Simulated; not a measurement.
# Acceptor Ga_Si in SiO2 (P3_121), localised or shallow

Question: how deep is the level of Ga_Si in SiO2 (P3_121), and is its hole localised? The trial starts the hole on a neighbouring O atom. Model: a cell of 108 host atoms with 1 Si taken out and 1 Ga put in.

Main program and level: unnamed code; plane-wave PAW DFT, HSE06 form with 0.3 exact exchange; relaxation of all atoms of a supercell; PAW set soft_1.

Most raw output is cut from this account.

In doubt: the hybrid run may have settled on a false gap or state (step 2), so the values of those runs are not to be relied on.

## 1. Set-up

The cell holds 108 atoms: 35 Si, 72 O and 1 Ga. Its edges and angles: a = 9.897 Å, b = 14.845 Å, c = 10.883 Å, α = 90.0°, β = 90.0°, γ = 120.0°. It derives from SiO2 (space group P3_121). Nearest the centre at fractional (0.427, 0.529, 0.441): O27 at 0.00 Å, Ga28 at 1.82 Å, Si74 at 1.82 Å, O32 at 2.63 Å, O76 at 2.64 Å, O22 at 2.64 Å, O78 at 2.65 Å, O26 at 2.67 Å.

Screening for the image-charge correction: ε∞ = (2.49, 2.49, 2.52), ε0 = (4.63, 4.63, 4.85), computed on the host (DFPT, PBEsol).

The cell's shortest repeat is 9.9 Å.

The centre named in tables marks the trial (one O atom next to the defect), and distances without another origin count from it. The distances above are those of the displaced start.

## 2. Relaxation with the hole, HSE06 (α = 0.3)

Semilocal functionals spread an added carrier through self-interaction, so the relaxation is made with exact exchange mixed in. The share of exact exchange was chosen, not fitted; 1/ε∞ of the host is 0.40. To give the hole a place, the spin starts on one O atom next to the defect, with the atom or atoms nearest to it pushed away. The total moment is locked to that of one carrier.

Input file q0_M1_trap.hrelax/input.yaml:

```yaml
crystal:
  lattice:
    - [9.89682746, 0.0, 0.0]
    - [-7.4226206, 12.856356, 0.0]
    - [0.0, 0.0, 10.88264333]
  atoms:
    - { symbol: Si, position: [0.264857, 0.176572, 0.0] }
    - { symbol: Si, position: [0.0, 0.156762, 0.333333] }
[... 1 atom line left out ...]
    - { symbol: O, position: [0.133541, 0.137496, 0.392694] }
[... 1 atom line left out ...]
    - { symbol: O, position: [0.072702, 0.244306, 0.226028] }
[... 2 atom lines left out ...]
    - { symbol: O, position: [0.427298, 0.195838, 0.440639] }
    - { symbol: Si, position: [0.264857, 0.176572, 0.5] }
[... 3 atom lines left out ...]
    - { symbol: O, position: [0.293757, 0.284865, 0.559361] }
    - { symbol: O, position: [0.072702, 0.244306, 0.726028] }
[... 3 atom lines left out ...]
    - { symbol: Si, position: [0.264857, 0.509905, 0.0] }
    - { symbol: Si, position: [0.0, 0.490095, 0.333333] }
    - { symbol: Si, position: [0.235143, 0.333333, 0.166667] }
    - { symbol: O, position: [0.133541, 0.470829, 0.392694] }
    - { symbol: O, position: [0.293757, 0.618198, 0.059361] }
    - { symbol: O, position: [0.072702, 0.577639, 0.226028] }
    - { symbol: O, position: [0.206243, 0.422361, 0.107306] }
    - { symbol: O, position: [0.366459, 0.381802, 0.273972] }
    - { symbol: O, position: [0.427298, 0.529171, 0.440639], spin: 1.0 }
    - { symbol: Ga, position: [0.244877, 0.507649, 0.507351] }
[... 1 atom line left out ...]
    - { symbol: Si, position: [0.235143, 0.333333, 0.666667] }
[... 1 atom line left out ...]
    - { symbol: O, position: [0.293757, 0.618198, 0.559361] }
    - { symbol: O, position: [0.072702, 0.577639, 0.726028] }
    - { symbol: O, position: [0.206243, 0.422361, 0.607306] }
    - { symbol: O, position: [0.366459, 0.381802, 0.773972] }
[... 3 atom lines left out ...]
    - { symbol: Si, position: [0.235143, 0.666667, 0.166667] }
[... 4 atom lines left out ...]
    - { symbol: O, position: [0.366459, 0.715135, 0.273972] }
    - { symbol: O, position: [0.427298, 0.862504, 0.440639] }
[... 2 atom lines left out ...]
    - { symbol: Si, position: [0.235143, 0.666667, 0.666667] }
[... 4 atom lines left out ...]
    - { symbol: O, position: [0.366459, 0.715135, 0.773972] }
[... 9 atom lines left out ...]
    - { symbol: O, position: [0.927298, 0.195838, 0.440639] }
[... 10 atom lines left out ...]
    - { symbol: Si, position: [0.508811, 0.485273, 0.320009] }
[... 1 atom line left out ...]
    - { symbol: O, position: [0.633541, 0.470829, 0.392694] }
[... 1 atom line left out ...]
    - { symbol: O, position: [0.572702, 0.577639, 0.226028] }
[... 2 atom lines left out ...]
    - { symbol: O, position: [0.927298, 0.529171, 0.440639] }
    - { symbol: Si, position: [0.764857, 0.509905, 0.5] }
    - { symbol: Si, position: [0.5, 0.490095, 0.833333] }
[... 2 atom lines left out ...]
    - { symbol: O, position: [0.793757, 0.618198, 0.559361] }
    - { symbol: O, position: [0.572702, 0.577639, 0.726028] }
    - { symbol: O, position: [0.706243, 0.422361, 0.607306] }
[... 3 atom lines left out ...]
    - { symbol: Si, position: [0.5, 0.823428, 0.333333] }
    - { symbol: Si, position: [0.735143, 0.666667, 0.166667] }
    - { symbol: O, position: [0.633541, 0.804162, 0.392694] }
[... 2 atom lines left out ...]
    - { symbol: O, position: [0.706243, 0.755694, 0.107306] }
    - { symbol: O, position: [0.866459, 0.715135, 0.273972] }
    - { symbol: O, position: [0.927298, 0.862504, 0.440639] }
    - { symbol: Si, position: [0.764857, 0.843238, 0.5] }
[... 1 atom line left out ...]
    - { symbol: Si, position: [0.735143, 0.666667, 0.666667] }
[... 3 atom lines left out ...]
    - { symbol: O, position: [0.706243, 0.755694, 0.607306] }
[... 1 atom line left out ...]
    - { symbol: O, position: [0.927298, 0.862504, 0.940639] }
  host:
    repeats: [2, 3, 2]
    atoms:
      - { symbol: Si, position: [0.529715, 0.529715, 0.0] }
      - { symbol: Si, position: [0.0, 0.470285, 0.666667] }
      # ... 7 more atoms of the perfect host
basis:
  ecutwfc: 420
  xc_grid: 2
hamiltonian:
  xc: { preset: hse06, exx: 0.3 }
  pseudopotentials: { kind: paw, paw: { folder: soft_1 } }
kpoints:
  mp_grid: { grid: [1, 1, 1] }
magnetization:
  spin_polarized: true
  initial_magnetization: 1
  spin_locking: { lock_magnetization: hard }
scf:
  occupations: { method: fixed }
  max_iter: 80
output:
  forces: true
  charged_corrections:
    epsilon: [2.49, 2.49, 2.52]
    static_epsilon: [4.63, 4.63, 4.85]
    defect_position: [0.427297, 0.529172, 0.440639]
relax:
  f_tol: 0.03
  max_steps: 45
  random_displacement: { amplitude: 0.04, seed: 6646 }
checkpoint:
  write: "../q0_M1_trap.hrelax.run"
  compress: false
  write_wavefunctions: true
  write_every: 100000
```

On the command line:

```
> dft run input.yaml --threads 32 --pin off --max-ram 84787MiB --backend cuda --events-out ev --progress --plain --runs-dir out --max-vram 78GiB
```

Run time: 2.9 min. Hardware: 1 × NVIDIA GB200 with 32 threads of Arm Neoverse V2, shared host; peak memory 2.4 GiB; 7.6 min of CPU time.

Relaxation path:

```tsv
step	energy less that of the first step (eV)	largest force component (eV/Å)
1	0.0000	11.4085
2	-4.3886	4.4705
3	-6.1809	1.6356
4	-6.1122	1.9898
5	-6.4230	0.5527
6	-6.4421	0.4811
7	-6.4581	0.0901
8	-6.4570	0.3287
9	-6.4619	0.0348
10	-6.4184	0.2844
11	-6.4646	0.0488
12	-6.4649	0.0471
13	-6.4648	0.0482
14	-6.4651	0.0108
```

Relaxation steps 4, 8, 10, 13 were tried and not accepted.

The atoms that moved most (Å, from the sites as typed, ahead of the random displacement, the mean shift of all atoms taken out):

```tsv
atom	dx	dy	dz	length
O32	-0.055	0.267	0.000	0.273
O27	0.196	0.117	-0.061	0.236
O22	0.032	-0.017	-0.225	0.228
O52	-0.090	0.110	0.103	0.176
O34	0.032	-0.017	0.170	0.174
O53	-0.109	0.071	0.084	0.154
O13	-0.050	-0.074	0.093	0.129
O15	0.096	-0.049	0.064	0.125
```

The moves above count from the input, in which the atoms at the trial site were already displaced.

Neighbours of Ga28 at the end:

```tsv
atom	distance (Å)
O34	1.760
O32	1.766
O22	1.771
O27	1.991
Si48	3.053
Si20	3.055
Si30	3.188
O33	3.382
O81	3.387
Si74	3.438
```

Largest moments: 0.68 μB on O27, 0.04 μB on O78 and 0.04 μB on O76. The sizes of the moments in the atoms' spheres add to about 0.8 μB, shared by 1.3 atoms in effect, 99 % of it within 3.2 Å of the largest: the carrier is localised at or next to the trial site.

## 3. The states that it is compared with

Its energy has a meaning only beside the cell without the carrier and a start that doesn't choose a site, under the same functional.

Times on 1 × NVIDIA GB200 with 32 threads of Arm Neoverse V2, shared host:

```tsv
charge	start	kind	largest moment on one atom (μB)	time
−1	small random displacements	relaxation	-	38 s
0	small random displacements	relaxation, state in doubt	0.68	3.6 min
```

Distances from O27, which holds the largest moment, without and with the hole:

```tsv
atom	without (Å)	with (Å)	change (Å)
Si74	1.57	1.70	0.13
Ga28	1.80	1.99	0.19
O76	2.58	2.55	-0.03
O78	2.64	2.55	-0.09
```

Among the unlike neighbours of O27, the distance changes most, or as much as any, to Ga28, from 1.80 to 1.99 Å.

## 4. States in the gap, HSE06 (α = 0.3)

A single point on the relaxed atoms asks for the levels and how far each is spread.

Input file q0_M1_trap.hyb/input.yaml:

```yaml
crystal:
  checkpoint: "../q0_M1_trap.hrelax.run"
  host: checkpoint
basis:
  ecutwfc: 420
  xc_grid: 2
hamiltonian:
  xc: { preset: hse06, exx: 0.3 }
  pseudopotentials: { kind: paw, paw: { folder: soft_1 } }
kpoints:
  mp_grid: { grid: [1, 1, 1] }
magnetization:
  spin_polarized: true
  initial_magnetization: 1
  spin_locking: { lock_magnetization: hard }
scf:
  occupations: { method: fixed }
  max_iter: 80
output:
  forces: true
  charged_corrections:
    epsilon: [2.49, 2.49, 2.52]
    static_epsilon: [4.63, 4.63, 4.85]
    defect_position: [0.427297, 0.529172, 0.440639]
  eigenvalues: true
  eigenstates: { localisation: true }
  efg: {}
checkpoint:
  read: "../q0_M1_trap.hrelax.run"
  write: "../q0_M1_trap.hyb.run"
  compress: false
  write_wavefunctions: true
  write_every: 100000
```

It took 20 s on 1 × NVIDIA GB200 with 32 threads; peak memory 2.6 GiB; 2.6 min of CPU time.

From eigenstates.tsv, first k-point; energies on the run's zero. The participation number counts the atoms that a state is spread over, of 108; bands count from 0.

```tsv
spin	band	energy (eV)	occupation	participation	largest share on	share
down	286	0.685	1.00	32.8	O22	0.10
down	287	0.699	1.00	43.4	O94	0.05
down	288	0.755	1.00	45.3	O50	0.05
down	289	0.812	1.00	17.6	O22	0.15
down	290	0.911	1.00	8.5	O34	0.26
down	291	0.990	1.00	5.4	O32	0.39
down	292	3.061	0.00	1.5	O27	0.81
down	293	8.819	0.00	91.4	Ga28	0.03
down	294	10.124	0.00	35.7	Ga28	0.11
down	295	10.376	0.00	82.8	O97	0.02
down	296	10.668	0.00	42.2	Ga28	0.08
up	287	0.686	1.00	30.3	O22	0.11
up	288	0.698	1.00	43.2	O94	0.05
up	289	0.752	1.00	44.2	O50	0.05
up	290	0.785	1.00	22.0	O22	0.14
up	291	0.901	1.00	8.3	O34	0.28
up	292	0.986	1.00	5.2	O32	0.40
up	293	8.801	0.00	87.8	Ga28	0.03
up	294	10.077	0.00	32.4	Ga28	0.12
up	295	10.367	0.00	83.1	O97	0.02
up	296	10.652	0.00	43.3	Ga28	0.08
up	297	10.842	0.00	72.1	O33	0.03
```

Under HSE06 form with 0.3 exact exchange at the zone centre alone, the highest filled state is spin down, spread over 5 of 108 atoms, and the lowest empty one, 2.07 eV above it, is spin down, spread over 2 of 108 atoms.

The largest moments in the atoms' spheres: O27 0.68, O78 0.04, O76 0.04, O34 0.02, O22 0.01, Si74 0.00 μB.

Isotropic hyperfine couplings from the contact spin densities (Fermi contact term with core polarisation, no dipolar part), the largest:

```tsv
atom	isotope	distance from the centre (Å)	contact spin density (e/Å³)	A (MHz)
O27	17O	0.24	0.587	-52.7
Ga28	69Ga	1.77	-0.278	-44.4
Si74	29Si	1.82	-0.238	31.4
O78	17O	2.71	0.121	-10.9
O76	17O	2.70	0.0332	-3.0
Si82	29Si	3.64	-0.0131	1.7
O26	17O	2.70	-0.0177	1.6
Si93	29Si	4.09	-0.0104	1.4
Si30	29Si	3.60	-0.00744	1.0
O22	17O	2.67	0.0101	-0.9
```

The start from small random displacements ends with the hole localised, mostly on O34, at the same uncorrected energy within 0.02 eV.

## 5. Placing the level against the band edges

A charged cell interacts with its images and has another zero of potential than the host, so place-levels corrects and aligns it with a run of the defect-free crystal.

Input file levels.hyb.yaml:

```yaml
host:
  run: host.hyb.run
states: [q0_M1_trap.hyb.run, qm1.hyb.run, q0_M1.hyb.run]
geometry_from:
  q0_M1_trap.hyb.run: q0_M1_trap.hrelax.run
  qm1.hyb.run: qm1.hrelax.run
  q0_M1.hyb.run: q0_M1.hrelax.run
  host.hyb.run: host.hrelax.run
```

On the command line:

```
> dft place-levels levels.hyb.yaml -- --threads 32 --pin off --max-ram 84787MiB --backend cuda --max-vram 78GiB
```

Run time: 2.1 min. Hardware: 32 threads.

The (0/−1) level lies 1.58 eV above the valence top, in a gap of 8.14 eV.

## 6. Koopmans check

With the atoms held, the hole is filled again. If the energy is linear in the filling of the trapped state, its one-particle level equals the difference of the two total energies; the miss tells whether the cure for self-interaction is too weak or too strong.

Input file vertical.hyb.yaml:

```yaml
host:
  run: host.hyb.run
states: [q0_M1_trap.hyb.run, qm1.hyb.run, q0_M1.hyb.run]
geometry_from:
  q0_M1_trap.hyb.run: q0_M1_trap.hrelax.run
  qm1.hyb.run: qm1.hrelax.run
  q0_M1.hyb.run: q0_M1.hrelax.run
  host.hyb.run: host.hrelax.run
  q0_M1_trap.hyb.at_qm1.run: q0_M1_trap.hrelax.run
  q0_M1.hyb.at_qm1.run: q0_M1.hrelax.run
epsilon: [2.49, 2.49, 2.52]
static_epsilon: [4.63, 4.63, 4.85]
vertical:
  - { from: q0_M1_trap.hyb.run, to: q0_M1_trap.hyb.at_qm1.run, alignment: { sites: { defect_position: [0.427297, 0.529172, 0.440639] } } }
  - { from: q0_M1.hyb.run, to: q0_M1.hyb.at_qm1.run, alignment: { sites: { defect_position: [0.427297, 0.529172, 0.440639] } } }
```

On the command line:

```
> dft place-levels vertical.hyb.yaml -- --threads 32 --pin off --max-ram 84787MiB --backend cuda --max-vram 78GiB
```

The job ended after 1.1 s (32 threads).

For the trial state:

```tsv
vertical level from total energies (eV)	its correction (eV)	one-particle level at charge 0 (eV)	at charge −1 (eV)
3.20	0.64	2.27	4.14
```

All above the valence top and corrected for the images. The level at charge 0 misses the vertical level by 0.93 eV. The state from the random start, at the same energy, misses by 0.95 eV.

## 7. Relaxing again with PBEsol

The relaxed structure is now handed to a plain semilocal functional and relaxed again, to see what is left without exact exchange or U. The start is the structure of HSE06 (α = 0.3).

Input file q0_M1_trap.semirelax/input.yaml:

```yaml
crystal:
  checkpoint: "../q0_M1_trap.hrelax.run"
  host: checkpoint
basis:
  ecutwfc: 420
  xc_grid: 2
hamiltonian:
  xc: pbesol
  pseudopotentials: { kind: paw, paw: { folder: soft_1 }, xc_functional: pbe }
kpoints:
  mp_grid: { grid: [1, 1, 1] }
magnetization:
  spin_polarized: true
  initial_magnetization: 1
  spin_locking: { lock_magnetization: hard }
scf:
  occupations: { method: fermi_dirac, width: 0.01 }
  max_iter: 80
output:
  forces: true
  charged_corrections:
    epsilon: [2.49, 2.49, 2.52]
    static_epsilon: [4.63, 4.63, 4.85]
    defect_position: [0.427297, 0.529172, 0.440639]
relax:
  f_tol: 0.02
  max_steps: 60
  escape_saddle: false
checkpoint:
  read: "../q0_M1_trap.hrelax.run"
  write: "../q0_M1_trap.semirelax.run"
  compress: false
  write_wavefunctions: true
  write_every: 100000
```

On the command line:

```
> dft run input.yaml --threads 32 --pin off --max-ram 84787MiB --backend cuda --events-out ev --progress --plain --runs-dir out --max-vram 78GiB
```

Elapsed: 10 s, on 1 × NVIDIA GB200 with 32 threads; peak memory 1.9 GiB; 45 s of CPU time.

The relaxation took 8 steps and gained 0.79 eV, a gain that holds the host's own adjustment to the other functional too.

From the single point at the end of this step. Largest moments: 0.13 μB on O22, 0.12 μB on O34 and 0.11 μB on O27. The sizes of the moments in the atoms' spheres add to about 0.8 μB, shared by 9.6 atoms in effect, 70 % of it within 3.2 Å of the largest: partly localised. The state that began from random displacements ends this step with the hole partly localised, at the same uncorrected energy within 0.02 eV.

## 8. All levels of theory side by side

```tsv
level of theory	atoms	gap (eV)	atoms that share the moment	localised	level (0/−1) above the valence top (eV)	Koopmans miss (eV)	time for the trial state
HSE06 (α = 0.3) †	relaxed	8.14	1.3	yes	1.58	-0.93	3.2 min
PBEsol	relaxed	5.72	9.6	partly	(0.69)	-	15 s
```

Values in brackets belong to a carrier that is spread out or only partly localised: its extent is not small against the cell, so the level is not reliable.

† Here the hybrid relaxation or its single point carries a warning about the state that it reached (a narrow gap in its semilocal warm-up or between frontier levels), so a lower state with the carrier may exist.

## 9. Summary of results

```yaml
state_found_lowest_state_in_doubt_hse06: localised
```

In words: With HSE06 (α = 0.3) the hole is bound, mostly on O27, and (0/−1) lies 1.58 eV above the valence top, a deep level. The hybrid relaxation or its single point carries a warning about the state that it reached (a narrow gap in its semilocal warm-up or between frontier levels), so a lower state with the carrier may exist; the numbers describe the state found. Among the unlike neighbours of O27, the distance changes most, or as much as any, to Ga28, from 1.80 to 1.99 Å (HSE06 (α = 0.3)). HSE06 (α = 0.3), the one setting checked, misses the Koopmans condition by 0.93 eV, in the direction of too weak a cure for self-interaction, so trapping is likely understated there. The start from small random displacements ends with the hole localised, mostly on O34, at the same uncorrected energy within 0.02 eV. A relaxation step took 12 s with HSE06 (α = 0.3) and 1.3 s with PBEsol. One trial site was relaxed beside one random start, so another site or form can lie lower. Keep in mind: sampling at the zone centre alone can move energies of charged and open-shell states by tenths of an eV or more in cells of this size.

[Logs are printed without paths, hosts, clocks, repeated set-up lines and the standing remarks that a program may print on its own settings, such as how far it seeks lower states.]

[Hosts, paths, dates, database ids (printed as entryN), source tags and the programs' standing remarks are cut or masked in the printed files.]

[For some hosts the program warned that the k-mesh of the response run may be too coarse for force constants and the static dielectric constant; such warnings are not shown here.]
